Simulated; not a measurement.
# A failed many-body run on ZnPS3 (C2/m)

Aim: the G0W0 gap of ZnPS3 (C2/m). The first input has a fault.

Main program and level: unnamed code; G0W0 on LDA, plane waves, PAW.

## (1) The structure

Symmetry: C2/m, No. 12, monoclinic system. The conventional cell has a = 5.848 Å, b = 10.138 Å, c = 6.591 Å, α = 90.00°, β = 107.03°, γ = 90.00°. Nearest to Zn lie 6 S at 2.50 to 2.51 Å. P has 3 S at 2.03 Å and 1 P at 2.19 Å nearest. S has 1 P at 2.03 Å and 2 Zn at 2.50 Å nearest. Nearest to S lie 1 P at 2.03 Å and 2 Zn at 2.51 Å. Farther neighbours and most contacts between anions are not listed.

The structure was relaxed with LDA. The runs that relaxed it are not among those shown. The default PAW set here is soft_2. Its files were made with PBE.

## (2) First try

input.yaml

```yaml
crystal:
  lattice:
    - [2.9240690911, -5.068857761, 0.0003371582]
    - [2.9240690911, 5.068857761, 0.0003371582]
    - [-1.9310533625, 0.0, 6.3013118549]
  atoms:
    - { symbol: Zn, position: [0.6674069794, 0.3325930206, 0.0] }
    - { symbol: Zn, position: [0.3325930206, 0.6674069794, 0.0] }
    - { symbol: P, position: [0.9420055719, 0.9420055719, 0.8265363257] }
    - { symbol: P, position: [0.0579944281, 0.0579944281, 0.1734636743] }
    - { symbol: S, position: [0.5801601651, 0.9164309796, 0.7487702062] }
    - { symbol: S, position: [0.0835690204, 0.4198398349, 0.2512297938] }
    - { symbol: S, position: [0.7466137585, 0.7466137585, 0.2506205515] }
    - { symbol: S, position: [0.2533862415, 0.2533862415, 0.7493794485] }
    - { symbol: S, position: [0.4198398349, 0.0835690204, 0.2512297938] }
    - { symbol: S, position: [0.9164309796, 0.5801601651, 0.7487702062] }
kpoints:
  mp_grid: { grid: [2, 2, 2] }
hamiltonian:
  xc: lda
scf:
  occupations: { method: fixed }
gw:
  n_empty_bands: 303
  ecut_chi: 80
  qp_bands: [v3, c3]
  qp_kpoints: band_edges
  screening: { model: contour_deformation }
```

Started as:

```
> dft run input.yaml --threads 4 --pin off --max-ram 18432MiB --backend cpu --events-out ev --progress --plain --runs-dir out
```

Numbers of over 12 decimals in the logs are rounded to 6 here.

Log:

```text
Engine: dft, aarch64-unknown-linux-gnu
Pseudopotentials: kind: paw
Pseudopotential: Zn, paw, valence charge 12, recommended cutoff 420 eV (normal), Zn.paw
Pseudopotential: P, paw, valence charge 5, recommended cutoff 420 eV (normal), P.paw
Pseudopotential: S, paw, valence charge 6, recommended cutoff 420 eV (normal), S.paw
Functional definition: SPW92
  exchange = slater_x
  correlation = pw_c
Crystal: 10 atoms, lattice volume = 186.799 Å³
Basis set: ecut = 420 eV, 3641 PW (Γ)
Bands: 45, of which v1, the nominal top of the filled ones, is band 35 counted from 1 (34 counted from 0)
Symmetry: 4 space group operations
Space group: C2/m (ITA 12), of the structure as read, at distance tolerance 5.7e-5 Å
k-points: 6 of 8
Non-local potential: Zn, projectors of the file, l = 0: 2, l = 1: 2, l = 2: 3, l = 3: 1
Non-local potential: P, projectors of the file, l = 0: 2, l = 1: 2, l = 2: 2
Non-local potential: S, projectors of the file, l = 0: 2, l = 1: 2, l = 2: 2
PAW form: soft (Blöchl's): semilocal exchange-correlation on the pseudo side does not see the compensation charge
PAW frozen core: Zn, regenerated for the run's functional, and the local potential with it (the file was generated under x = pbe(κ = 0.804, μ = 0.219515), c = pbe(β = 0.066725))
PAW frozen core: P, regenerated for the run's functional, and the local potential with it (the file was generated under x = pbe(κ = 0.804, μ = 0.219515), c = pbe(β = 0.066725))
PAW frozen core: S, regenerated for the run's functional, and the local potential with it (the file was generated under x = pbe(κ = 0.804, μ = 0.219515), c = pbe(β = 0.066725))
PAW one-centre angular grid: Zn, 590 points (default); XC on 64 Gauss nodes
PAW one-centre angular grid: P, 110 points (default); XC on 64 Gauss nodes
PAW one-centre angular grid: S, 110 points (default); XC on 64 Gauss nodes
Initial density: superposition of atomic densities (neutral atoms: chi_scale 0, normalization atom), corrected by the library's trained network
Initial wavefunctions: pseudopotential atomic-orbital guess
Functional: x = slater, c = lda
SCF iter   1: F=—  HF=-13165.737603 eV  |F-HF|=—  |Δ(HF+E_count)|=         —  Δρ=6.15e-3  dr2=6.21e-2  ethr=1.77e-3  ⟨swp⟩=5.8  Hψ=1186  notcnv=0  defer=44
preconditioner: auto → Resta (q_TF=auto, 2.317 Å⁻¹)  ε∞=6.0  [insulator: Δε(μ)=2.104 eV  Ē_g=10.189 eV  n_scr=38 (ndim 8)  ℏωp=22.7 eV  f_vac=0.015  ε∞_Penn≈6.0]
SCF iter   2: F=—  HF=-13165.723846 eV  |F-HF|=—  |Δ(HF+E_count)|=   1.38e-2  Δρ=3.09e-3  dr2=1.53e-2  ethr=8.88e-5  ⟨swp⟩=2.3  Hψ=502  notcnv=0  defer=48
SCF iter   3: F=—  HF=-13165.720949 eV  |F-HF|=—  |Δ(HF+E_count)|=   2.90e-3  Δρ=1.71e-3  dr2=3.46e-3  ethr=2.19e-5  ⟨swp⟩=2.8  Hψ=433  notcnv=0  defer=48
SCF iter   4: F=—  HF=-13165.719323 eV  |F-HF|=—  |Δ(HF+E_count)|=   1.63e-3  Δρ=3.42e-4  dr2=3.20e-4  ethr=4.95e-6  ⟨swp⟩=2.2  Hψ=428  notcnv=0  defer=48
SCF iter   5: F=—  HF=-13165.719267 eV  |F-HF|=—  |Δ(HF+E_count)|=   5.57e-5  Δρ=1.45e-4  dr2=5.54e-5  ethr=4.58e-7  ⟨swp⟩=2.0  Hψ=411  notcnv=0  defer=48
SCF iter   6: F=—  HF=-13165.719271 eV  |F-HF|=—  |Δ(HF+E_count)|=   3.69e-6  Δρ=4.72e-5  dr2=5.86e-6  ethr=7.92e-8  ⟨swp⟩=2.2  Hψ=413  notcnv=0  defer=48
SCF iter   7: F=—  HF=-13165.719272 eV  |F-HF|=—  |Δ(HF+E_count)|=   1.64e-6  Δρ=9.93e-6  dr2=4.17e-7  ethr=8.38e-9  ⟨swp⟩=2.3  Hψ=435  notcnv=0  defer=48
SCF iter   8: F=-13165.719272 eV  HF=-13165.719272 eV  |F-HF|=1.90e-9  |Δ(HF+E_count)|=   4.05e-8  Δρ=1.85e-6  dr2=9.81e-9  ethr=1.43e-10  ⟨swp⟩=13.5  Hψ=1376  notcnv=0
SCF 1 converged in 8 iterations: F = -13165.719272 eV  dr2 = 9.81e-9
[...]
NSCF: frozen V_eff on 6 k-points
G₀W₀ screening: q 1/6
[... further progress lines ...]
NSCF: frozen V_eff on 1 k-points
NSCF: frozen V_eff on 1 k-points
[...]
SCF converged after 8 iterations
Free energy (F): -13165.719272 eV
Harris-Foulkes:  -13165.719272 eV  (|F-HF|=1.90e-9)
Internal energy: -13165.719272 eV  (E = F + TS)
E sigma→0 (E₀):  -13165.719272 eV
Fermi energy:    6.161466 eV
--- Per-component energies (eV) ---
  E_band       = 7.745230
  E_kinetic    = 1058.117574
  E_local      = -5444.137188  (includes V_loc(G=0)·N_el)
  E_nonlocal   = 1485.075679
  E_hartree    = 2260.678930
  E_xc         = -973.637354
  E_vxc        = -758.897277  (∫ρ·V_xc dr)
  E_paw        = -8010.067578  (= ΣΔE_a)
  E_vpaw       = -853.771876  (= ΣTr[D̂ρ^β])
  E_aug_tail   = -0.000723  (compensation charges beyond the density's cutoff)
  E_ewald      = -3546.016783
  E_core_change = 4.268171  (= ΣΔE_core)
  E_smearing   = -0.000000  (= −TS)
  E_closure    = -0.000000  (closes the sum)
  Σ components = -13165.719272   (vs F -13165.719272, Δ=0.00e0)
--- Band table (eV; the first three rows and the last of 6) ---
  k-point 0: bands = [... 31 lower, 5.2969, 5.3824, 5.7989, 5.8491, 8.2923, 9.4102, 9.5131, 9.8255, ... 6 higher]
  k-point 1: bands = [... 31 lower, 5.2301, 5.3080, 5.8653, 5.9305, 8.7734, 9.3956, 9.6508, 9.7629, ... 6 higher]
  k-point 2: bands = [... 31 lower, 5.0481, 5.1377, 5.5587, 5.9739, 8.9085, 9.1292, 9.4895, 9.5338, ... 6 higher]
  k-point 5: bands = [... 31 lower, 4.4889, 5.2382, 5.6962, 5.8055, 8.9645, 9.1426, 9.4856, 9.7021, ... 6 higher]
--- G₀W₀: contour deformation, 6 samples at zero and on the imaginary axis and 1 off it, 8 q-points, 303 empty bands' worth ---
  eigenvalues of the whole cell's RPA ε∞ on this k-mesh (on a slab, of 1 + 4πα/V) = 5.4953, 9.8585, 9.9085; static W/v taken at q = 0 is 0.114985
  gw.qp_kpoints: band_edges: 6 of 6 stored k-points solved, in 1 pass; an edge of the gap read off the rows below is read off those points alone
    ik  band        ε_KS         Σx   Σc(E_QP)       V_xc       Z   E_QP_lin       E_QP  E_QP is
     0    33      5.3824   -18.8628     2.5098   -16.0614  0.7528     5.0895     5.0908  root
     0    34      5.7989   -20.5935     2.5773   -17.6656  0.7558     5.4465     5.4483  root
     0    35      5.8491   -20.6686     2.5756   -17.7431  0.7557     5.4975     5.4992  root
     0    36      8.2923   -10.0416    -4.3563   -15.3213  0.7781     9.2274     9.2157  root
     0    37      9.4102    -9.8615    -4.6647   -15.4817  0.7639    10.3822    10.3656  root
     0    38      9.5131    -8.3268    -4.3417   -13.4759  0.7758    10.3304    10.3205  root
     1    33      5.3080   -18.8855     2.5623   -16.0123  0.7517     4.9956     4.9971  root
     1    34      5.8653   -20.6033     2.5390   -17.7229  0.7566     5.5222     5.5238  root
     1    35      5.9305   -20.6745     2.5287   -17.8102  0.7565     5.5933     5.5948  root
     1    36      8.7734   -10.4896    -4.4142   -15.8364  0.7689     9.7194     9.7060  root
     1    37      9.3956    -9.4144    -4.5169   -14.8296  0.7704    10.3070    10.2938  root
     1    38      9.6508    -9.1499    -4.5563   -14.5772  0.7659    10.5350    10.5217  root
     2    33      5.1377   -19.8674     2.6717   -16.8264  0.7493     4.7660     4.7683  root
     2    34      5.5587   -19.5717     2.4527   -16.7816  0.7559     5.2196     5.2213  root
[...]
5    34      5.6962   -19.4987     2.3457   -16.8420  0.7575     5.3838     5.3851  root
     5    35      5.8055   -20.4532     2.7324   -17.3257  0.7526     5.4080     5.4104  root
     5    36      8.9645    -9.3419    -4.2055   -14.4053  0.7789     9.8327     9.8224  root
     5    37      9.1426    -9.6317    -4.2602   -14.7415  0.7687    10.0034     9.9922  root
     5    38      9.4856   -10.2781    -4.4294   -15.6125  0.7621    10.4050    10.3905  root
```

The job ended after 36 s (4 threads of Arm Neoverse V1, shared host; peak memory 1.4 GiB; 2.3 min of CPU time).

Reading the cycles: dr2 is the Hartree energy of the density residual (eV), the measure of convergence; HF is the Harris–Foulkes estimate of the energy, which meets the free energy F at convergence.

**What went wrong?**

The run ended normally, though the input holds a fault or crude settings.

The fault: G0W0 on a mesh far too coarse. So few points can't sample the density or the screening, and the band edges may lie elsewhere in the zone.

It printed a gap of 3.42 eV, which is an artefact of the settings.

## (3) A better input

Now the one-shot GW correction: screening in the RPA, then the self-energy of the levels asked for.

input.yaml, as its differences from that of step 2:

```diff
@@ -17,3 +17,3 @@
 kpoints:
-  mp_grid: { grid: [2, 2, 2] }
+  mp_grid: { grid: [4, 4, 2] }
 hamiltonian:
@@ -23,4 +23,4 @@
 gw:
-  n_empty_bands: 303
-  ecut_chi: 80
+  n_empty_bands: 362
+  ecut_chi: 90
   qp_bands: [v3, c3]
```

Log:

```text
[...]
Crystal: 10 atoms, lattice volume = 186.799 Å³
Basis set: ecut = 420 eV, 3641 PW (Γ)
Bands: 45, of which v1, the nominal top of the filled ones, is band 35 counted from 1 (34 counted from 0)
Symmetry: 4 space group operations
[...]
k-points: 14 of 32
[...]
SCF iter   1: F=—  HF=-13165.897317 eV  |F-HF|=—  |Δ(HF+E_count)|=         —  Δρ=6.31e-3  dr2=5.89e-2  ethr=1.77e-3  ⟨swp⟩=5.9  Hψ=2760  notcnv=0  defer=94
[...]
SCF iter   8: F=-13165.879157 eV  HF=-13165.879157 eV  |F-HF|=2.88e-9  |Δ(HF+E_count)|=   9.93e-8  Δρ=2.26e-6  dr2=1.42e-8  ethr=1.43e-10  ⟨swp⟩=14.4  Hψ=3104  notcnv=0
SCF 1 converged in 8 iterations: F = -13165.879157 eV  dr2 = 1.42e-8
[...]
NSCF: frozen V_eff on 14 k-points
G₀W₀ screening: q 1/14
[... further progress lines ...]
[...]
SCF converged after 8 iterations
Free energy (F): -13165.879157 eV
[...]
0    33      5.3717   -18.6697     2.2514   -16.0639  0.7563     5.0155     5.0173  root
     0    34      5.7878   -20.3833     2.3107   -17.6697  0.7596     5.3828     5.3849  root
     0    35      5.8378   -20.4431     2.2946   -17.7473  0.7597     5.4345     5.4365  root
     0    36      8.2936   -10.3401    -4.1144   -15.3216  0.7847     9.1691     9.1607  root
     0    37      9.4097   -10.1379    -4.4486   -15.4839  0.7689    10.3198    10.3070  root
     0    38      9.5156    -8.4383    -4.2566   -13.4801  0.7796    10.3092    10.3008  root
     1    33      5.2980   -18.7159     2.3255   -16.0169  0.7548     4.9225     4.9246  root
     1    34      5.8541   -20.3881     2.2673   -17.7272  0.7604     5.4586     5.4605  root
[...]
13    35      5.7905   -20.2502     2.4789   -17.3302  0.7556     5.3466     5.3494  root
    13    36      8.9621    -9.5337    -4.0601   -14.4107  0.7841     9.7870     9.7789  root
    13    37      9.1375    -9.7294    -4.1921   -14.7380  0.7716     9.9636     9.9540  root
    13    38      9.4838   -10.3856    -4.3685   -15.6099  0.7638    10.3519    10.3396  root
[key lines of the parts left out:]
Fermi energy:    6.147593 eV
```

Elapsed: 4.4 min, on 4 threads; peak memory 1.8 GiB; 17 min of CPU time.

This step gave:

| Quantity | Value |
| --- | --- |
| bands summed | 397 |
| RPA ε∞ on this mesh (eigenvalues) | 5.082, 8.238, 8.260 |
| plane waves in the screening matrix | 365 |
| q-points in the mesh | 32 |
| G0W0 gap on the mesh | 3.429 eV |
| k of the valence top | -0.5, -0.5, 0 |
| k of the conduction bottom | 0, 0, 0 |
| starting gap on the mesh | 2.146 eV |
| Z at the valence top | 0.7583 |
| Z at the conduction bottom | 0.7847 |
| least direct G0W0 gap on the computed points | 3.612 eV |

The gap on the mesh goes from 2.15 eV to 3.43 eV, a correction of +1.28 eV. Between the two edge states, bare exchange in place of the xc potential would open the gap by 7.76 eV, and correlation takes back 6.47 eV.

## (4) Outcome

| Item | Value |
| --- | --- |
| first try | converged after 36 s |
| better run | G0W0 gap on the mesh 3.43 eV (4×4×2 mesh, 362 empty bands, screening to 90 eV) |

**Reading.** The second run differs in: mesh, empty bands and screening cutoff (eV). Bands and cutoff are finite, so the gap is not at the basis limit. The miss can reach some tenths of an eV and take either sign; the mesh is an error of its own. The 4×4×2 mesh is coarse for this cell (its supercell is 13 Å along the shortest edge). The RPA ε∞ on it, from the LDA start, is 5.08, 8.24 and 8.26; such meshes misread the long-range screening, most where the gap is narrow.

[Paths, hosts, dates, memory and timing lines, banners, echoed tables and standing remarks are left out of the program output.]

[Logs are printed without paths, hosts, clocks, repeated set-up lines and the standing remarks that a program may print on its own settings, such as how far it seeks lower states.]

[Runs of the session that timed out or met a known fault of the program may be left out.]

[Cells called generated may have been cut or substituted from an entry of the Crystallography Open Database or the Materials Project.]

[Hosts, paths, dates, database ids (printed as entryN), source tags and the programs' standing remarks are cut or masked in the printed files.]
